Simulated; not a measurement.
# A Hubbard U under G0W0: In2S3 (R-3c)

Aim: G0W0 for In2S3 (R-3c) as the U on In d of the start is raised.

Main program and level: unnamed code; G0W0 on a series of starts, plane waves, PAW.

## (1) Starting point

It takes space group R-3c (No. 167, trigonal). Conventional cell: a = 6.561 Å, b = 6.561 Å, c = 17.570 Å, α = 90.00°, β = 90.00°, γ = 120.00°. Nearest to In lie 6 S at 2.55 to 2.69 Å. Nearest to S lie 4 In at 2.55 to 2.69 Å. Farther neighbours and most contacts between anions are not listed.

Geometry: measured cell, ions relaxed with LDA. The runs that relaxed it are not among those shown.

## (2) Start LDA

G0W0 replaces the xc potential by the self-energy, built once from these orbitals. Only a window of levels is corrected, while the sums run over the empty bands that the input names. This step takes PAW set soft_1 files.

This step: G0W0 on LDA, plane waves, PAW; PAW set soft_1.

input.yaml

```yaml
crystal:
  lattice:
    - [3.2805, 1.8939975581, 5.8566666667]
    - [-3.2805, 1.8939975581, 5.8566666667]
    - [0.0, -3.7879951162, 5.8566666667]
  atoms:
    - { symbol: In, position: [0.3553784726, 0.3553784726, 0.3553784726] }
    - { symbol: In, position: [0.1446215274, 0.1446215274, 0.1446215274] }
    - { symbol: In, position: [0.6446215274, 0.6446215274, 0.6446215274] }
    - { symbol: In, position: [0.8553784726, 0.8553784726, 0.8553784726] }
    - { symbol: S, position: [0.5468948785, 0.9531051215, 0.25] }
    - { symbol: S, position: [0.25, 0.5468948785, 0.9531051215] }
    - { symbol: S, position: [0.9531051215, 0.25, 0.5468948785] }
    - { symbol: S, position: [0.4531051215, 0.0468948785, 0.75] }
    - { symbol: S, position: [0.75, 0.4531051215, 0.0468948785] }
    - { symbol: S, position: [0.0468948785, 0.75, 0.4531051215] }
kpoints:
  mp_grid: { grid: [2, 2, 2] }
hamiltonian:
  xc: lda
  pseudopotentials: { kind: paw, paw: { folder: soft_1 }, xc_functional: pbe }
scf:
  occupations: { method: fixed }
gw:
  n_empty_bands: 910
  ecut_chi: 150.0
  qp_bands: [v3, c3]
  qp_kpoints: band_edges
  screening: { model: contour_deformation }
```

Started as:

```sh
$ dft run input.yaml --threads 2 --pin off --max-ram 73728MiB --backend cuda --events-out ev --progress --plain --runs-dir out --devices 1 --max-vram 13GiB
```

Numbers of over 12 decimals in the logs are rounded to 6 here.

What it wrote:

```text
GPUs: using 1 of 1 available (devices: 1).
Engine: dft, x86_64-unknown-linux-gnu
Pseudopotentials: kind: paw
Pseudopotential: In, paw, valence charge 13, recommended cutoff 420 eV (normal), soft_1/In.paw
Pseudopotential: S, paw, valence charge 6, recommended cutoff 420 eV (normal), soft_1/S.paw
Functional definition: SPW92
  exchange = slater_x
  correlation = pw_c
device memory: the entry about to start is reckoned to put 2.9 GiB on a device that reports 65.1 GiB free (of which the cap on the GPU budget leaves the run 13.0 GiB)
GPU FFT provider: cuFFT
GPU libraries: cuBLAS 13.8.2, cuFFT 12.4.0, cuSOLVER 12.3.4
Crystal: 10 atoms, lattice volume = 218.334 Å³
Basis set: ecut = 420 eV, 4243 PW (Γ)
Bands: 54, of which v1, the nominal top of the filled ones, is band 44 counted from 1 (43 counted from 0)
Symmetry: 12 space group operations
Space group: R-3c (ITA 167), of the structure as read, at distance tolerance 6.0e-5 Å
k-points: 4 of 8
Non-local potential: In, projectors of the file, l = 0: 2, l = 1: 2, l = 2: 2, l = 3: 1
Non-local potential: S, projectors of the file, l = 0: 2, l = 1: 2, l = 2: 1
PAW form: soft (Blöchl's): semilocal exchange-correlation on the pseudo side does not see the compensation charge
PAW frozen core: In, regenerated for the run's functional, and the local potential with it (the file was generated under x = pbe(κ = 0.804, μ = 0.219515), c = pbe(β = 0.066725))
PAW frozen core: S, regenerated for the run's functional, and the local potential with it (the file was generated under x = pbe(κ = 0.804, μ = 0.219515), c = pbe(β = 0.066725))
PAW one-centre angular grid: In, 590 points (default); XC on 64 Gauss nodes
PAW one-centre angular grid: S, 110 points (default); XC on 64 Gauss nodes
Initial density: superposition of atomic densities (chi_scale 0.1, normalization cell, long waves kept (reshape's long-wave potential 0.00 eV rms))
Initial wavefunctions: pseudopotential atomic-orbital guess
GPU buffer pool allocated for 110592 grid points (all kernels)
GPU transforms: local potential and band sums: pruned to the plane-wave sphere, on 48×48×48
Functional: x = slater, c = lda
SCF iter   1: F=—  HF=-27051.981477 eV  |F-HF|=—  |Δ(HF+E_count)|=         —  Δρ=2.95e-2  dr2=1.55e0  ethr=3.10e-3  ⟨swp⟩=5.2  Hψ=743  notcnv=0  defer=30
preconditioner: auto → Resta (q_TF=auto, 2.345 Å⁻¹)  ε∞=4.1  [insulator: Δε(μ)=0.699 eV  Ē_g=13.307 eV  n_scr=58 (ndim 8)  ℏωp=23.6 eV  f_vac=0.002  ε∞_Penn≈4.1]
SCF iter   2: F=—  HF=-27051.599092 eV  |F-HF|=—  |Δ(HF+E_count)|=   3.82e-1  Δρ=1.58e-2  dr2=3.85e-1  ethr=1.76e-3  ⟨swp⟩=2.0  Hψ=261  notcnv=0  defer=31
SCF iter   3: F=—  HF=-27051.491328 eV  |F-HF|=—  |Δ(HF+E_count)|=   1.08e-1  Δρ=2.07e-3  dr2=1.15e-2  ethr=4.38e-4  ⟨swp⟩=2.8  Hψ=285  notcnv=0  defer=32
SCF iter   4: F=—  HF=-27051.490015 eV  |F-HF|=—  |Δ(HF+E_count)|=   1.31e-3  Δρ=5.59e-4  dr2=1.03e-3  ethr=1.30e-5  ⟨swp⟩=2.0  Hψ=280  notcnv=0  defer=32
SCF iter   5: F=—  HF=-27051.490178 eV  |F-HF|=—  |Δ(HF+E_count)|=   1.63e-4  Δρ=1.73e-4  dr2=6.91e-5  ethr=1.17e-6  ⟨swp⟩=2.8  Hψ=394  notcnv=0  defer=32
SCF iter   6: F=—  HF=-27051.490190 eV  |F-HF|=—  |Δ(HF+E_count)|=   1.18e-5  Δρ=4.54e-5  dr2=5.24e-6  ethr=7.86e-8  ⟨swp⟩=2.0  Hψ=355  notcnv=0  defer=27
SCF iter   7: F=—  HF=-27051.490190 eV  |F-HF|=—  |Δ(HF+E_count)|=   3.66e-7  Δρ=1.11e-5  dr2=4.31e-7  ethr=5.95e-9  ⟨swp⟩=2.0  Hψ=371  notcnv=0  defer=26
SCF iter   8: F=-27051.490190 eV  HF=-27051.490190 eV  |F-HF|=3.54e-9  |Δ(HF+E_count)|=   3.24e-8  Δρ=2.50e-6  dr2=2.19e-8  ethr=1.14e-10  ⟨swp⟩=14.2  Hψ=952  notcnv=0
SCF 1 converged in 8 iterations: F = -27051.490190 eV  dr2 = 2.19e-8
[...]
device memory: the entry about to start is reckoned to put 3.6 GiB on a device that reports 62.3 GiB free (of which the cap on the GPU budget leaves the run 13.0 GiB)
NSCF: frozen V_eff on 4 k-points
[...]
device memory: the entry about to start is reckoned to put 5.2 GiB on a device that reports 62.4 GiB free (of which the cap on the GPU budget leaves the run 13.0 GiB)
NSCF: frozen V_eff on 4 k-points
G₀W₀ screening: q 1/4
[... further progress lines ...]
device memory: the entry about to start is reckoned to put 1.2 GiB on a device that reports 58.8 GiB free (of which the cap on the GPU budget leaves the run 13.0 GiB)
NSCF: frozen V_eff on 1 k-points
device memory: the entry about to start is reckoned to put 1.3 GiB on a device that reports 58.8 GiB free (of which the cap on the GPU budget leaves the run 13.0 GiB)
NSCF: frozen V_eff on 1 k-points
device memory: the entry about to start is reckoned to put 1.2 GiB on a device that reports 58.8 GiB free (of which the cap on the GPU budget leaves the run 13.0 GiB)
NSCF: frozen V_eff on 1 k-points
SCF converged after 8 iterations
Free energy (F): -27051.490190 eV
Harris-Foulkes:  -27051.490190 eV  (|F-HF|=3.54e-9)
Internal energy: -27051.490190 eV  (E = F + TS)
E sigma→0 (E₀):  -27051.490190 eV
Fermi energy:    6.747979 eV
--- Per-component energies (eV) ---
  E_band       = -169.879580
  E_kinetic    = 1518.470792
  E_local      = -5541.923033  (includes V_loc(G=0)·N_el)
  E_nonlocal   = 1538.368711
  E_hartree    = 2179.940013
  E_xc         = -1093.456404
  E_vxc        = -855.870862  (∫ρ·V_xc dr)
  E_paw        = -19747.963541  (= ΣΔE_a)
  E_vpaw       = -1188.808091  (= ΣTr[D̂ρ^β])
  E_aug_tail   = 0.000295  (compensation charges beyond the density's cutoff)
  E_ewald      = -5906.984348
  E_core_change = 2.057324  (= ΣΔE_core)
  E_smearing   = -0.000000  (= −TS)
  E_closure    = 0.000000  (closes the sum)
  Σ components = -27051.490190   (vs F -27051.490190, Δ=0.00e0)
--- Band table (eV) ---
  k-point 0: bands = [... 40 lower, 6.6370, 6.6370, 6.6817, 6.6817, 7.2324, 9.2394, 9.6459, 11.7704, ... 6 higher]
  k-point 1: bands = [... 40 lower, 5.9173, 5.9173, 6.7267, 6.7267, 9.0658, 9.0658, 9.9656, 9.9656, ... 6 higher]
  k-point 2: bands = [... 40 lower, 5.9960, 6.3072, 6.7009, 6.7480, 9.4602, 9.5641, 9.6168, 10.3731, ... 6 higher]
  k-point 3: bands = [... 40 lower, 6.6179, 6.6179, 6.6179, 6.6179, 8.9757, 8.9757, 10.2280, 10.2280, ... 6 higher]
--- G₀W₀: contour deformation, 8 samples at zero and on the imaginary axis and 1 off it, 8 q-points, 910 empty bands' worth ---
  eigenvalues of the whole cell's RPA ε∞ on this k-mesh (on a slab, of 1 + 4πα/V) = 30.4355, 50.6582, 50.6582; static W/v taken at q = 0 is 0.022867
  gw.qp_kpoints: band_edges: 4 of 4 stored k-points solved, in 1 pass; an edge of the gap read off the rows below is read off those points alone
    ik  band        ε_KS         Σx   Σc(E_QP)       V_xc       Z   E_QP_lin       E_QP  E_QP is
     0    42      6.6370   -19.1038     2.2022   -16.5573  0.6983     6.2826     6.2928  root
     0    43      6.6817   -18.3527     2.2433   -15.7742  0.6938     6.3367     6.3464  root
     0    44      6.6817   -18.3527     2.2433   -15.7742  0.6938     6.3367     6.3464  root
     0    45      7.2324   -11.9336    -4.2904   -16.5667  0.7350     7.5845     7.5751  root
     0    46      9.2394   -11.2998    -3.9141   -15.4251  0.7135     9.4535     9.4505  root
     0    47      9.6459    -8.7346    -4.5038   -13.5428  0.7328     9.9584     9.9502  root
     1    42      5.9173   -18.0680     2.4369   -15.2950  0.6841     5.5724     5.5811  root
     1    43      6.7267   -18.5527     2.1917   -16.0247  0.6950     6.3808     6.3904  root
     1    44      6.7267   -18.5527     2.1917   -16.0247  0.6950     6.3808     6.3904  root
     1    45      9.0658   -10.5294    -4.0964   -14.8805  0.7243     9.3252     9.3205  root
     1    46      9.0658   -10.5294    -4.0964   -14.8805  0.7243     9.3252     9.3205  root
     1    47      9.9656   -11.0384    -4.5861   -15.9588  0.7198    10.3085    10.2998  root
     2    42      6.3072   -18.7101     2.1939   -16.1863  0.6976     5.9683     5.9773  root
     2    43      6.7009   -18.8985     2.1579   -16.4100  0.6971     6.3611     6.3703  root
[...]
3    43      6.6179   -18.6846     2.2657   -16.0734  0.6947     6.2619     6.2724  root
     3    44      6.6179   -18.6846     2.2657   -16.0734  0.6947     6.2619     6.2724  root
     3    45      8.9757   -10.5034    -4.1671   -14.9421  0.7257     9.2527     9.2473  root
     3    46      8.9757   -10.5034    -4.1671   -14.9421  0.7257     9.2527     9.2473  root
     3    47     10.2280    -9.3540    -4.6430   -14.3091  0.7341    10.5462    10.5401  root
```

Run time: 21 s. Hardware: 1 × NVIDIA H100 80GB HBM3 (shared by 6 runs) with 2 threads of AMD EPYC 7R13 (Zen 3), shared host; peak memory 2 GiB; 28 s of CPU time.

This step gave:

```
bands summed                                 : 954
RPA ε∞ on this mesh (eigenvalues)            : 30.44, 50.66, 50.66
plane waves in the screening matrix          : 917
q-points in the mesh                         : 8
G0W0 gap on the mesh                         : 1.173 eV
k of the valence top                         : 0, -0.5, -0.5
k of the conduction bottom                   : 0, 0, 0
starting gap on the mesh                     : 0.4844 eV
Z at the valence top                         : 0.6952
Z at the conduction bottom                   : 0.7350
least direct G0W0 gap on the computed points : 1.229 eV
```

The gap on the mesh goes from 0.48 eV to 1.17 eV, a correction of +0.69 eV. Between the two edge states, bare exchange in place of the xc potential would open the gap by 7.20 eV, and correlation takes back 6.51 eV.

## (3) Start LDA+U(In-d,4)

A Hubbard term shifts the chosen shell in the start, and with it the screening and the orbitals.

This step: G0W0 on LDA+U, plane waves, PAW; PAW set soft_1.

input.yaml, as its differences from that of step 2:

```diff
@@ -20,2 +20,5 @@
   xc: lda
+  hubbard:
+    projectors: ortho-atomic
+    sites: [{ species: In, l: d, u_eff: 4.0 }]
   pseudopotentials: { kind: paw, paw: { folder: soft_1 }, xc_functional: pbe }
```

What it wrote:

```text
GPUs: using 1 of 1 available (devices: 1).
[...]
GPU FFT provider: cuFFT
GPU libraries: cuBLAS 13.8.2, cuFFT 12.4.0, cuSOLVER 12.3.4
Crystal: 10 atoms, lattice volume = 218.334 Å³
Basis set: ecut = 420 eV, 4243 PW (Γ)
Bands: 54, of which v1, the nominal top of the filled ones, is band 44 counted from 1 (43 counted from 0)
Symmetry: 12 space group operations
[...]
k-points: 4 of 8
[...]
GPU buffer pool allocated for 110592 grid points (all kernels)
[...]
iter 1 solved again at ethr=1.78e-3 eV; its pass at ethr=3.10e-3 eV (dr2=1.57e0 eV) is discarded
[...]
SCF iter   8: F=-27051.417482 eV  HF=-27051.417482 eV  |F-HF|=1.18e-9  |Δ(HF+E_count)|=   4.58e-8  Δρ=1.64e-6  dr2=9.14e-9  ethr=1.14e-10  ⟨swp⟩=14.0  Hψ=938  notcnv=0
SCF 1 converged in 8 iterations: F = -27051.417482 eV  dr2 = 9.14e-9
[...]
NSCF: frozen V_eff on 4 k-points
[...]
Occupation matrices written to <dir>
[...]
0    42      6.6049   -18.9225     2.1874   -16.4094  0.6985     6.2707     6.2792  root
     0    43      6.6688   -18.2846     2.2363   -15.7178  0.6943     6.3294     6.3383  root
     0    44      6.6688   -18.2846     2.2363   -15.7178  0.6943     6.3294     6.3383  root
     0    45      7.2379   -11.9232    -4.2874   -16.5617  0.7361     7.5985     7.5890  root
     0    46      9.2415   -11.2858    -3.9143   -15.4177  0.7144     9.4621     9.4590  root
     0    47      9.6477    -8.7237    -4.5002   -13.5352  0.7339     9.9673     9.9589  root
     1    42      5.9070   -17.9943     2.4354   -15.2249  0.6839     5.5651     5.5729  root
     1    43      6.7065   -18.4422     2.1792   -15.9373  0.6954     6.3724     6.3808  root
[...]
3    44      6.5993   -18.5813     2.2546   -15.9903  0.6951     6.2536     6.2629  root
     3    45      8.9759   -10.4686    -4.1685   -14.9186  0.7267     9.2631     9.2575  root
     3    46      8.9759   -10.4686    -4.1685   -14.9186  0.7267     9.2631     9.2575  root
     3    47     10.2307    -9.3395    -4.6396   -14.2972  0.7349    10.5555    10.5488  root
[key lines of the parts left out:]
SCF converged after 8 iterations
Free energy (F): -27051.417482 eV
Fermi energy:    6.728726 eV
```

Run time: 15 s. Hardware: 1 × NVIDIA H100 80GB HBM3 (shared by 6 runs) with 2 threads; peak memory 2.1 GiB.

Numbers from this step:

```
bands summed                                 : 954
RPA ε∞ on this mesh (eigenvalues)            : 29.91, 48.54, 48.54
plane waves in the screening matrix          : 917
q-points in the mesh                         : 8
G0W0 gap on the mesh                         : 1.196 eV
k of the valence top                         : 0, -0.5, -0.5
k of the conduction bottom                   : 0, 0, 0
starting gap on the mesh                     : 0.5092 eV
Z at the valence top                         : 0.6957
Z at the conduction bottom                   : 0.7361
least direct G0W0 gap on the computed points : 1.251 eV
```

Against the run with 2×2×2 mesh, 910 empty bands, screening to 150 eV, PAW set soft_1 files on LDA, the gap moves by +0.02 eV, while the start moved by +0.02 eV.

## (4) Start LDA+U(In-d,5)

input.yaml, as its differences from that of step 3:

```diff
@@ -22,3 +22,3 @@
     projectors: ortho-atomic
-    sites: [{ species: In, l: d, u_eff: 4.0 }]
+    sites: [{ species: In, l: d, u_eff: 5.0 }]
   pseudopotentials: { kind: paw, paw: { folder: soft_1 }, xc_functional: pbe }
```

What it wrote:

```text
GPUs: using 1 of 1 available (devices: 1).
[...]
GPU FFT provider: cuFFT
GPU libraries: cuBLAS 13.8.2, cuFFT 12.4.0, cuSOLVER 12.3.4
Crystal: 10 atoms, lattice volume = 218.334 Å³
Basis set: ecut = 420 eV, 4243 PW (Γ)
Bands: 54, of which v1, the nominal top of the filled ones, is band 44 counted from 1 (43 counted from 0)
Symmetry: 12 space group operations
[...]
k-points: 4 of 8
[...]
1    43      6.7022   -18.4199     2.1770   -15.9189  0.6955     6.3700     6.3783  root
[...]
3    44      6.5953   -18.5606     2.2527   -15.9730  0.6952     6.2513     6.2604  root
     3    45      8.9760   -10.4611    -4.1686   -14.9135  0.7269     9.2655     9.2598  root
     3    46      8.9760   -10.4611    -4.1686   -14.9135  0.7269     9.2655     9.2598  root
     3    47     10.2313    -9.3363    -4.6385   -14.2945  0.7360    10.5580    10.5511  root
[key lines of the parts left out:]
SCF converged after 8 iterations
Free energy (F): -27051.401190 eV
Fermi energy:    6.724655 eV
```

Run time: 12 s. Hardware: 1 × NVIDIA H100 80GB HBM3 (shared by 6 runs) with 2 threads; peak memory 2.1 GiB.

This step gave:

* bands summed: 954
* RPA ε∞ on this mesh (eigenvalues): 29.79, 48.10, 48.10
* plane waves in the screening matrix: 917
* G0W0 gap on the mesh: 1.202 eV
* k of the valence top: 0, -0.5, -0.5
* k of the conduction bottom: 0, 0, 0
* starting gap on the mesh: 0.5145 eV
* least direct G0W0 gap on the computed points: 1.256 eV

Against the run with 2×2×2 mesh, 910 empty bands, screening to 150 eV, PAW set soft_1 files on LDA+U(In-d,4), the gap moves by +0.006 eV.

## (5) Start LDA+U(In-d,6)

input.yaml, as its differences from that of step 4:

```diff
@@ -22,3 +22,3 @@
     projectors: ortho-atomic
-    sites: [{ species: In, l: d, u_eff: 5.0 }]
+    sites: [{ species: In, l: d, u_eff: 6.0 }]
   pseudopotentials: { kind: paw, paw: { folder: soft_1 }, xc_functional: pbe }
```

What it wrote:

```text
GPUs: using 1 of 1 available (devices: 1).
[...]
GPU FFT provider: cuFFT
GPU libraries: cuBLAS 13.8.2, cuFFT 12.4.0, cuSOLVER 12.3.4
Crystal: 10 atoms, lattice volume = 218.334 Å³
Basis set: ecut = 420 eV, 4243 PW (Γ)
Bands: 54, of which v1, the nominal top of the filled ones, is band 44 counted from 1 (43 counted from 0)
Symmetry: 12 space group operations
[...]
k-points: 4 of 8
[...]
1    43      6.6982   -18.3993     2.1752   -15.9017  0.6956     6.3676     6.3757  root
[...]
3    44      6.5917   -18.5416     2.2511   -15.9567  0.6953     6.2490     6.2578  root
     3    45      8.9761   -10.4542    -4.1686   -14.9086  0.7271     9.2678     9.2620  root
     3    46      8.9761   -10.4542    -4.1686   -14.9086  0.7271     9.2678     9.2620  root
     3    47     10.2319    -9.3332    -4.6377   -14.2920  0.7362    10.5601    10.5530  root
[key lines of the parts left out:]
SCF converged after 8 iterations
Free energy (F): -27051.385555 eV
Fermi energy:    6.720826 eV
```

The job ended after 18 s (1 × NVIDIA H100 80GB HBM3 (shared by 6 runs) with 2 threads; peak memory 2.1 GiB; 24 s of CPU time).

This step gave:

* bands summed: 954
* RPA ε∞ on this mesh (eigenvalues): 29.69, 47.69, 47.69
* plane waves in the screening matrix: 917
* G0W0 gap on the mesh: 1.208 eV
* k of the valence top: 0, -0.5, -0.5
* k of the conduction bottom: 0, 0, 0
* starting gap on the mesh: 0.5195 eV
* least direct G0W0 gap on the computed points: 1.261 eV

Against the run with 2×2×2 mesh, 910 empty bands, screening to 150 eV, PAW set soft_1 files on LDA+U(In-d,5), the gap moves by +0.006 eV.

## (6) The series

All with 2×2×2 mesh, 910 empty bands, screening to 150 eV, PAW set soft_1 files. Times are wall times on 1 × NVIDIA H100 80GB HBM3 (shared by 6 runs) with 2 threads of AMD EPYC 7R13 (Zen 3), shared host, good to a factor of about two.

| U on In d (eV) | starting gap (eV) | G0W0 gap (eV) | shift (eV) | mean RPA ε∞ | time |
| --- | --- | --- | --- | --- | --- |
| 0 | 0.48 | 1.17 | +0.69 | 43.92 | 21 s |
| 4 | 0.51 | 1.20 | +0.69 | 42.33 | 15 s |
| 5 | 0.51 | 1.20 | +0.69 | 42.00 | 12 s |
| 6 | 0.52 | 1.21 | +0.69 | 41.69 | 18 s |

## (7) Summary of results

* LDA: start 0.48 eV, G0W0 1.17 eV
* LDA+U(In-d,4): start 0.51 eV, G0W0 1.20 eV
* LDA+U(In-d,5): start 0.51 eV, G0W0 1.20 eV
* LDA+U(In-d,6): start 0.52 eV, G0W0 1.21 eV
* known limits: not at the basis limit; mesh may overstate the screening; no spin-orbit coupling; coarse k mesh

What this shows: From 0 to 6 eV the starting gap changes by +0.04 eV and the G0W0 gap by +0.03 eV, while the mean ε∞ goes from 43.92 to 41.69. The correction stays positive over the whole series, so no start here reproduces itself. Bands and cutoff are finite, so the gap is not at the basis limit. The miss can reach some tenths of an eV and take either sign; the mesh is an error of its own. The 2×2×2 mesh is coarse for this cell (its supercell is 14 Å along the shortest edge). The RPA ε∞ on it, from the LDA start, is 30.44 and 50.66; such meshes misread the long-range screening, most where the gap is narrow. The RPA ε∞ on this mesh reaches over 25; with a narrow direct gap a coarse mesh can overstate it, and the correction is then too small. The many-body steps are scalar-relativistic: spin-orbit coupling is not in them.

[Paths, hosts, dates, memory and timing lines, banners, echoed tables and standing remarks are left out of the program output.]

[Logs are printed without paths, hosts, clocks, repeated set-up lines and the standing remarks that a program may print on its own settings, such as how far it seeks lower states.]

[Runs of the session that timed out or met a known fault of the program may be left out.]

[Cells called generated may have been cut or substituted from an entry of the Crystallography Open Database or the Materials Project.]

[Hosts, paths, dates, database ids (printed as entryN), source tags and the programs' standing remarks are cut or masked in the printed files.]
